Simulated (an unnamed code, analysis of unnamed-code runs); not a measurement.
## Charge state −1 of Zn_B in BP (F-43m)

Aim: the structure, spin and electronic states of Zn_B in BP (F-43m) with charge −1. The model is a cell of 64 host atoms with 1 B taken out and 1 Zn put in.

Main program and level: unnamed code; plane-wave PAW DFT, LDA; relaxation and single points of a defect supercell at fixed charge in a uniform background.

## (1) Set-up

The cell holds 64 atoms: 31 B, 32 P and 1 Zn. Its edges and angles: a = 8.981 Å, b = 8.981 Å, c = 8.981 Å, α = 90.0°, β = 90.0°, γ = 90.0°. It derives from BP (space group F-43m). Nearest the centre at fractional (0.500, 0.500, 0.500): Zn57 at 0.00 Å, P8 at 1.94 Å, P53 at 1.94 Å, P31 at 1.94 Å, P46 at 1.94 Å, B27 at 3.18 Å, B19 at 3.18 Å, B12 at 3.18 Å. The cell carries charge −1.

Known beforehand: the electronic dielectric constant, 9.30, and the static one, 9.45, computed on the host (DFPT, PBEsol, on the LDA cell), and a cell off the functional's own equilibrium shifts the ionic part.

The cell's shortest repeat is 9.0 Å.

## (2) Geometry, LDA

Random displacements of about 0.05 Å break the site symmetry at the start, so that the relaxation can reach a distorted minimum if there is one. Forces are taken at the zone centre alone. The cell holds 1 electron more than the neutral one, with a uniform background that keeps it neutral on the whole.

Input file qm1.relax_smeared/input.yaml:

```yaml
crystal:
  lattice:
    - [8.98063008, 0.0, 0.0]
    - [0.0, 0.0, -8.98063008]
    - [0.0, 8.98063008, 0.0]
  atoms:
    - { symbol: B, position: [0.0, 0.0, 0.0] }
    - { symbol: B, position: [0.0, 0.25, 0.25] }
    - { symbol: B, position: [0.25, 0.0, 0.25] }
    - { symbol: B, position: [0.25, 0.25, 0.0] }
    - { symbol: P, position: [0.125, 0.125, 0.375] }
    - { symbol: P, position: [0.125, 0.375, 0.125] }
    - { symbol: P, position: [0.375, 0.125, 0.125] }
    - { symbol: P, position: [0.375, 0.375, 0.375] }
    - { symbol: B, position: [0.0, 0.0, 0.5] }
    - { symbol: B, position: [0.0, 0.25, 0.75] }
    - { symbol: B, position: [0.25, 0.0, 0.75] }
    - { symbol: B, position: [0.25, 0.25, 0.5] }
    - { symbol: P, position: [0.125, 0.125, 0.875] }
    - { symbol: P, position: [0.125, 0.375, 0.625] }
    - { symbol: P, position: [0.375, 0.125, 0.625] }
    - { symbol: P, position: [0.375, 0.375, 0.875] }
    - { symbol: B, position: [0.0, 0.5, 0.0] }
    - { symbol: B, position: [0.0, 0.75, 0.25] }
    - { symbol: B, position: [0.25, 0.5, 0.25] }
    - { symbol: B, position: [0.25, 0.75, 0.0] }
    - { symbol: P, position: [0.125, 0.625, 0.375] }
    - { symbol: P, position: [0.125, 0.875, 0.125] }
    - { symbol: P, position: [0.375, 0.625, 0.125] }
    - { symbol: P, position: [0.375, 0.875, 0.375] }
    - { symbol: B, position: [0.0, 0.5, 0.5] }
    - { symbol: B, position: [0.0, 0.75, 0.75] }
    - { symbol: B, position: [0.25, 0.5, 0.75] }
    - { symbol: B, position: [0.25, 0.75, 0.5] }
    - { symbol: P, position: [0.125, 0.625, 0.875] }
    - { symbol: P, position: [0.125, 0.875, 0.625] }
    - { symbol: P, position: [0.375, 0.625, 0.625] }
    - { symbol: P, position: [0.375, 0.875, 0.875] }
    - { symbol: B, position: [0.5, 0.0, 0.0] }
    - { symbol: B, position: [0.5, 0.25, 0.25] }
    - { symbol: B, position: [0.75, 0.0, 0.25] }
    - { symbol: B, position: [0.75, 0.25, 0.0] }
    - { symbol: P, position: [0.625, 0.125, 0.375] }
    - { symbol: P, position: [0.625, 0.375, 0.125] }
    - { symbol: P, position: [0.875, 0.125, 0.125] }
    - { symbol: P, position: [0.875, 0.375, 0.375] }
    - { symbol: B, position: [0.5, 0.0, 0.5] }
    - { symbol: B, position: [0.5, 0.25, 0.75] }
    - { symbol: B, position: [0.75, 0.0, 0.75] }
    - { symbol: B, position: [0.75, 0.25, 0.5] }
    - { symbol: P, position: [0.625, 0.125, 0.875] }
    - { symbol: P, position: [0.625, 0.375, 0.625] }
    - { symbol: P, position: [0.875, 0.125, 0.625] }
    - { symbol: P, position: [0.875, 0.375, 0.875] }
    - { symbol: B, position: [0.5, 0.5, 0.0] }
    - { symbol: B, position: [0.5, 0.75, 0.25] }
    - { symbol: B, position: [0.75, 0.5, 0.25] }
    - { symbol: B, position: [0.75, 0.75, 0.0] }
    - { symbol: P, position: [0.625, 0.625, 0.375] }
    - { symbol: P, position: [0.625, 0.875, 0.125] }
    - { symbol: P, position: [0.875, 0.625, 0.125] }
    - { symbol: P, position: [0.875, 0.875, 0.375] }
    - { symbol: Zn, position: [0.5, 0.5, 0.5] }
    - { symbol: B, position: [0.5, 0.75, 0.75] }
    - { symbol: B, position: [0.75, 0.5, 0.75] }
    - { symbol: B, position: [0.75, 0.75, 0.5] }
    - { symbol: P, position: [0.625, 0.625, 0.875] }
    - { symbol: P, position: [0.625, 0.875, 0.625] }
    - { symbol: P, position: [0.875, 0.625, 0.625] }
    - { symbol: P, position: [0.875, 0.875, 0.875] }
  host:
    repeats: [2, 2, 2]
    atoms:
      - { symbol: B, position: [0.0, 0.0, 0.0] }
      - { symbol: B, position: [0.0, 0.5, 0.5] }
      # ... 6 more atoms of the perfect host
total_charge: -1
basis:
  ecutwfc: 420
  xc_grid: 2
hamiltonian:
  xc: lda
kpoints:
  mp_grid: { grid: [1, 1, 1] }
scf:
  occupations: { method: fermi_dirac, width: 0.01 }
  max_iter: 80
output:
  forces: true
  charged_corrections:
    epsilon: 9.3
    static_epsilon: 9.45
    defect_position: [0.5, 0.5, 0.5]
relax:
  f_tol: 0.01
  max_steps: 80
  random_displacement: { amplitude: 0.05, seed: 7583 }
checkpoint:
  write: "../qm1.relax_smeared.run"
  compress: false
  write_wavefunctions: true
  write_every: 100000
```

Started as:

```bash
$ dft run input.yaml --threads 4 --pin off --max-ram 8478MiB --backend cpu --events-out ev --progress --plain --runs-dir out
```

Numbers of over 12 decimals in the logs are rounded to 6 here.

The log of the run:

```text
[... repeated set-up lines and file paths are left out, and long positions are rounded to six places ...]
Engine: dft, x86_64-unknown-linux-gnu
Pseudopotentials: kind: paw
Pseudopotential: B, paw, valence charge 3, recommended cutoff 420 eV (normal), B.paw
Pseudopotential: P, paw, valence charge 5, recommended cutoff 420 eV (normal), P.paw
Pseudopotential: Zn, paw, valence charge 12, recommended cutoff 420 eV (normal), Zn.paw
Functional definition: SPW92
  exchange = slater_x
  correlation = pw_c
Crystal: 64 atoms, lattice volume = 724.303 Å³
Basis set: ecut = 420 eV, 14147 PW (Γ), exchange–correlation on 128×128×128 points (8 copies of the dense FFT grid, shifted against one another)
Bands: 197, of which v1, the nominal top of the filled ones, is band 133 counted from 1 (132 counted from 0)
Symmetry: 1 space group operations
k-points: 1
Non-local potential: B, projectors of the file, l = 0: 2, l = 1: 2, l = 2: 1
Non-local potential: P, projectors of the file, l = 0: 2, l = 1: 2, l = 2: 2
Non-local potential: Zn, projectors of the file, l = 0: 2, l = 1: 2, l = 2: 3, l = 3: 1
PAW form: soft (Blöchl's): semilocal exchange-correlation on the pseudo side does not see the compensation charge
PAW frozen core: B, regenerated for the run's functional, and the local potential with it (the file was generated under x = pbe(κ = 0.804, μ = 0.219515), c = pbe(β = 0.066725))
PAW frozen core: P, regenerated for the run's functional, and the local potential with it (the file was generated under x = pbe(κ = 0.804, μ = 0.219515), c = pbe(β = 0.066725))
PAW frozen core: Zn, regenerated for the run's functional, and the local potential with it (the file was generated under x = pbe(κ = 0.804, μ = 0.219515), c = pbe(β = 0.066725))
PAW one-centre angular grid: B, 110 points (default); XC on 64 Gauss nodes
PAW one-centre angular grid: P, 110 points (default); XC on 64 Gauss nodes
PAW one-centre angular grid: Zn, 590 points (default); XC on 64 Gauss nodes
Initial density: superposition of atomic densities (neutral atoms scaled as one to the charged cell's electrons: chi_scale 0, normalization atom), corrected by the library's trained network
Initial wavefunctions: pseudopotential atomic-orbital guess
Functional: x = slater, c = lda
SCF iter   1: F=—  HF=-31124.736175 eV  |F-HF|=—  |Δ(HF+E_count)|=         —  Δρ=7.58e-3  dr2=2.86e-1  ethr=1.77e-3  ⟨swp⟩=7.0  Hψ=984  notcnv=0  defer=26
preconditioner: auto → Resta (q_TF=auto, 2.309 Å⁻¹)  ε∞=5.3  [insulator: Δε(μ)=0.833 eV  Ē_g=10.874 eV  σ=0.010 eV  W_gap=1.00  n_scr=146 (ndim 8)  ℏωp=22.5 eV  f_vac=0.000  D(μ)=0.00/eV (n_scr^D=0)  ε∞_Penn≈5.3]
SCF iter   2: F=—  HF=-31124.658224 eV  |F-HF|=—  |Δ(HF+E_count)|=   7.80e-2  Δρ=3.19e-3  dr2=6.05e-2  ethr=1.07e-4  ⟨swp⟩=2.0  Hψ=343  notcnv=0  defer=58
SCF iter   3: F=—  HF=-31124.636866 eV  |F-HF|=—  |Δ(HF+E_count)|=   2.14e-2  Δρ=2.25e-3  dr2=2.29e-2  ethr=2.27e-5  ⟨swp⟩=3.0  Hψ=263  notcnv=0  defer=58
SCF iter   4: F=—  HF=-31124.628242 eV  |F-HF|=—  |Δ(HF+E_count)|=   8.62e-3  Δρ=4.43e-4  dr2=1.10e-3  ethr=8.59e-6  ⟨swp⟩=2.0  Hψ=265  notcnv=0  defer=58
SCF iter   5: F=—  HF=-31124.628708 eV  |F-HF|=—  |Δ(HF+E_count)|=   4.66e-4  Δρ=1.26e-4  dr2=9.51e-5  ethr=4.13e-7  ⟨swp⟩=2.0  Hψ=236  notcnv=0  defer=58
SCF iter   6: F=-31124.628680 eV  HF=-31124.628679 eV  |F-HF|=5.78e-7  |Δ(HF+E_count)|=   2.89e-5  Δρ=2.11e-5  dr2=2.31e-6  ethr=9.40e-10  ⟨swp⟩=3.0  Hψ=717  notcnv=0
SCF 1 converged in 6 iterations: F = -31124.628680 eV  dr2 = 2.31e-6
  greatest PAW one-centre occupation: 0.977 electrons in one spin orbital (limit 2), on the Zn atom at site 56 (counted from 0), in its partial waves of l = 2
relax step   1: F+E_penalty+E_count = -31124.62867980 eV  Δ(F+E_penalty+E_count) = +0.000e0 eV  max|allowed force component| = 5.412e0 eV/Å  Δτ_max = 0.0000 Å  (6 SCF iters, dr2 threshold 2.50e-6 eV, accepted)
[... the SCF cycles and remarks between the steps are left out from here to the last step ...]
relax step   2: F+E_penalty+E_count = -31128.45695867 eV  Δ(F+E_penalty+E_count) = -3.828e0 eV  max|allowed force component| = 1.235e0 eV/Å  Δτ_max = 0.1956 Å  (6 SCF iters, dr2 threshold 1.00e-4 eV, accepted)
relax step   3: F+E_penalty+E_count = -31129.03380265 eV  Δ(F+E_penalty+E_count) = -5.768e-1 eV  max|allowed force component| = 3.413e-2 eV/Å  Δτ_max = 0.0543 Å  (6 SCF iters, dr2 threshold 9.53e-5 eV, accepted)
relax step   4: F+E_penalty+E_count = -31129.03380859 eV  Δ(F+E_penalty+E_count) = -5.947e-6 eV  max|allowed force component| = 3.426e-2 eV/Å  Δτ_max = 0.0000 Å  (4 SCF iters, accepted)
SCF iter   1: F=—  HF=-31129.033904 eV  |F-HF|=—  |Δ(HF+E_count)|=         —  Δρ=2.85e-4  dr2=5.66e-4  ethr=3.70e-6  ⟨swp⟩=5.0  Hψ=467  notcnv=0  defer=58
SCF iter   2: F=—  HF=-31129.033762 eV  |F-HF|=—  |Δ(HF+E_count)|=   1.43e-4  Δρ=1.42e-4  dr2=1.12e-4  ethr=2.13e-7  ⟨swp⟩=2.0  Hψ=228  notcnv=0  defer=58
SCF iter   3: F=—  HF=-31129.033709 eV  |F-HF|=—  |Δ(HF+E_count)|=   5.31e-5  Δρ=4.22e-5  dr2=7.66e-6  ethr=4.21e-8  ⟨swp⟩=2.0  Hψ=235  notcnv=0  defer=58
SCF iter   4: F=—  HF=-31129.034390 eV  |F-HF|=—  |Δ(HF+E_count)|=   6.81e-4  Δρ=2.25e-5  dr2=2.39e-6  ethr=2.88e-9  ⟨swp⟩=2.0  Hψ=250  notcnv=0  defer=58
SCF iter   5: F=—  HF=-31129.034389 eV  |F-HF|=—  |Δ(HF+E_count)|=   9.17e-7  Δρ=6.50e-6  dr2=2.21e-7  ethr=8.97e-10  ⟨swp⟩=2.0  Hψ=227  notcnv=0  defer=58
SCF iter   6: F=-31129.034389 eV  HF=-31129.034389 eV  |F-HF|=6.02e-9  |Δ(HF+E_count)|=   6.04e-8  Δρ=1.17e-6  dr2=9.00e-9  ethr=3.76e-11  ⟨swp⟩=5.0  Hψ=561  notcnv=0
SCF 5 converged in 6 iterations: F = -31129.034389 eV  dr2 = 9.00e-9
relax step   5: F+E_penalty+E_count = -31129.03438869 eV  Δ(F+E_penalty+E_count) = -5.801e-4 eV  max|allowed force component| = 8.440e-3 eV/Å  Δτ_max = 0.0036 Å  (6 SCF iters, accepted)
NSCF: frozen V_eff on 1 k-points
the band table was solved once a step of the walk had ended and its energy, with any forces and stress, was formed, with the checks that follow a solve (1115 applications of the Hamiltonian). They found nothing against the state; [...]
SCF converged after 6 iterations
Free energy (F): -31129.034389 eV
Harris-Foulkes:  -31129.034389 eV  (|F-HF|=6.02e-9)
Internal energy: -31129.034389 eV  (E = F + TS)
E sigma→0 (E₀):  -31129.034389 eV
Fermi energy:    10.435701 eV
--- Per-component energies (eV) ---
  E_band       = 828.656857
  E_kinetic    = 4107.059711
  E_local      = -4331.933607  (includes V_loc(G=0)·N_el)
  E_nonlocal   = 2108.699110
  E_hartree    = 1491.459056
  E_xc         = -3166.447973
  E_vxc        = -3286.410356  (∫ρ·V_xc dr)
  E_paw        = -21286.873745  (= ΣΔE_a)
  E_vpaw       = -751.678941  (= ΣTr[D̂ρ^β])
  E_aug_tail   = -0.000395  (compensation charges beyond the density's cutoff)
  E_ewald      = -10057.729798
  E_core_change = 6.733252  (= ΣΔE_core)
  E_smearing   = -0.000000  (= −TS)
  E_closure    = -0.000000  (closes the sum)
  E_deformation_potential = -16.902880  (in the stress; not in F)
  Σ components = -31129.034389   (vs F -31129.034389, Δ=0.00e0)
--- Forces (eV/Å), atoms counted from 1 ---
  atom   1  B     -0.00120447    -0.00063393    -0.00102505
  atom   2  B     -0.00133790     0.00297411    -0.00164944
  [... 5 atoms left out ...]
  atom   8  P     -0.00243521    -0.00060446     0.00038359
  [... 3 atoms left out ...]
  atom  12  B     -0.00448846    -0.00000056     0.00252056
  [... 6 atoms left out ...]
  atom  19  B     -0.00315039    -0.00390849     0.00322619
  [... 7 atoms left out ...]
  atom  27  B     -0.00211746     0.00473098    -0.00322475
  [... 3 atoms left out ...]
  atom  31  P      0.00395162    -0.00282342    -0.00019755
  [... 10 atoms left out ...]
  atom  42  B      0.00319504     0.00277738     0.00347495
  [... 1 atom left out ...]
  atom  44  B      0.00346504     0.00280809     0.00440164
  [... 1 atom left out ...]
  atom  46  P      0.00049604    -0.00045542    -0.00144275
  [... 6 atoms left out ...]
  atom  53  P     -0.00285717    -0.00106388    -0.00054978
  [... 3 atoms left out ...]
  atom  57  Zn    -0.00104216     0.00071159     0.00128729
  [... 7 atoms left out ...]
  max |Σ_I F_I| component: 1.87e-6 eV/Å
--- Charged-cell corrections in eV (Makov–Payne, q = -1.000 e, ε = 9.450) ---
  F (periodic)     = -31129.034389  (uncorrected; the corrections below are reported, never added to it)
  E_corr1          = +0.240707  (monopole, q²α_M/2εL)
  F Makov-Payne    = -31128.793682  (F + E_corr1; no measured alignment; for a localised charge, not one spread in a band: unchecked)
  no potential alignment in this run, which stands beside a crystal: run the host's input off dft write-host-input, and read the two finished runs by dft place-levels (neither reads a slab, a wire or a sheet, whose cell leaves a vacuum)
--- Band table (eV) ---
  k-point 0: bands = ["-6.0728", "-4.6194", "-4.6192", "-4.5690", [... 189 left out ...] "16.2511", "16.2580", "16.2581", "16.3366"]
--- Relaxed structure (5 steps of the walk, 5 accepted, 0 SCFs on fresh bases) ---
  F+E_penalty+E_count = -31129.03438869 eV   max|allowed force component| = 8.440e-3 eV/Å
  atoms:
    - { symbol: B, position: [-0.000542, -0.000564, -0.000119] }
    - { symbol: B, position: [-0.000740, 0.249486, 0.249929] }
    [... 5 atoms left out ...]
    - { symbol: P, position: [0.361176, 0.361130, 0.361549] }
    [... 3 atoms left out ...]
    - { symbol: B, position: [0.245498, 0.245446, 0.498429] }
    [... 6 atoms left out ...]
    - { symbol: B, position: [0.245472, 0.498005, 0.245884] }
    [... 7 atoms left out ...]
    - { symbol: B, position: [0.245404, 0.500849, 0.753865] }
    [... 3 atoms left out ...]
    - { symbol: P, position: [0.361074, 0.637783, 0.638267] }
    [... 10 atoms left out ...]
    - { symbol: B, position: [0.500864, 0.245455, 0.753889] }
    [... 1 atom left out ...]
    - { symbol: B, position: [0.753469, 0.245436, 0.501286] }
    [... 1 atom left out ...]
    - { symbol: P, position: [0.637817, 0.361070, 0.638233] }
    [... 6 atoms left out ...]
    - { symbol: P, position: [0.637836, 0.637806, 0.361531] }
    [... 3 atoms left out ...]
    - { symbol: Zn, position: [0.499499, 0.499496, 0.499920] }
    [... 7 atoms left out ...]
```

Run time: 7.2 s. Hardware: 4 threads of Intel Xeon 6975P-C (Granite Rapids), shared host; peak memory 0.82 GiB.

The steps of the relaxation:

| step | energy less that of the first step (eV) | largest force component (eV/Å) |
| --- | --- | --- |
| 1 | 0.0000 | 5.4122 |
| 2 | -3.8283 | 1.2350 |
| 3 | -4.4051 | 0.0341 |
| 4 | -4.4051 | 0.0343 |
| 5 | -4.4057 | 0.0084 |

The atoms that moved most (Å, from the sites as typed, ahead of the random displacement, the mean shift of all atoms taken out):

| atom | dx | dy | dz | length |
| --- | --- | --- | --- | --- |
| P31 | -0.120 | 0.120 | -0.120 | 0.208 |
| P53 | 0.120 | -0.120 | -0.120 | 0.208 |
| P46 | 0.120 | 0.120 | 0.120 | 0.208 |
| P8 | -0.119 | -0.120 | 0.120 | 0.207 |
| B60 | 0.036 | -0.013 | -0.036 | 0.053 |
| B27 | -0.036 | 0.036 | -0.013 | 0.053 |
| B58 | -0.013 | 0.036 | -0.036 | 0.053 |
| B44 | 0.036 | 0.013 | 0.036 | 0.052 |

The largest force component ends at 0.0084 eV/Å, within the tolerance of 0.01 eV/Å. The energy fell by 4.41 eV, counted from the randomly displaced start.

Neighbours of Zn57 at the end:

| atom | distance (Å) |
| --- | --- |
| P53 | 2.152 |
| P46 | 2.152 |
| P8 | 2.152 |
| P31 | 2.152 |
| B59 | 3.225 |
| B58 | 3.225 |
| B60 | 3.226 |
| B28 | 3.226 |
| B51 | 3.226 |
| B50 | 3.226 |
| B42 | 3.226 |
| B44 | 3.226 |
| B27 | 3.226 |
| B12 | 3.226 |
| B19 | 3.226 |
| B34 | 3.227 |

[end of part 1 of 2]

[Logs are printed without paths, hosts, clocks, repeated set-up lines and the standing remarks that a program may print on its own settings, such as how far it seeks lower states.]

[Hosts, paths, dates, database ids (printed as entryN), source tags and the programs' standing remarks are cut or masked in the printed files.]

[A defect's name tells the site on which it was built; relaxed atoms can leave that site.]

[For some hosts the program warned that the k-mesh of the response run may be too coarse for force constants and the static dielectric constant; such warnings are not shown here.]
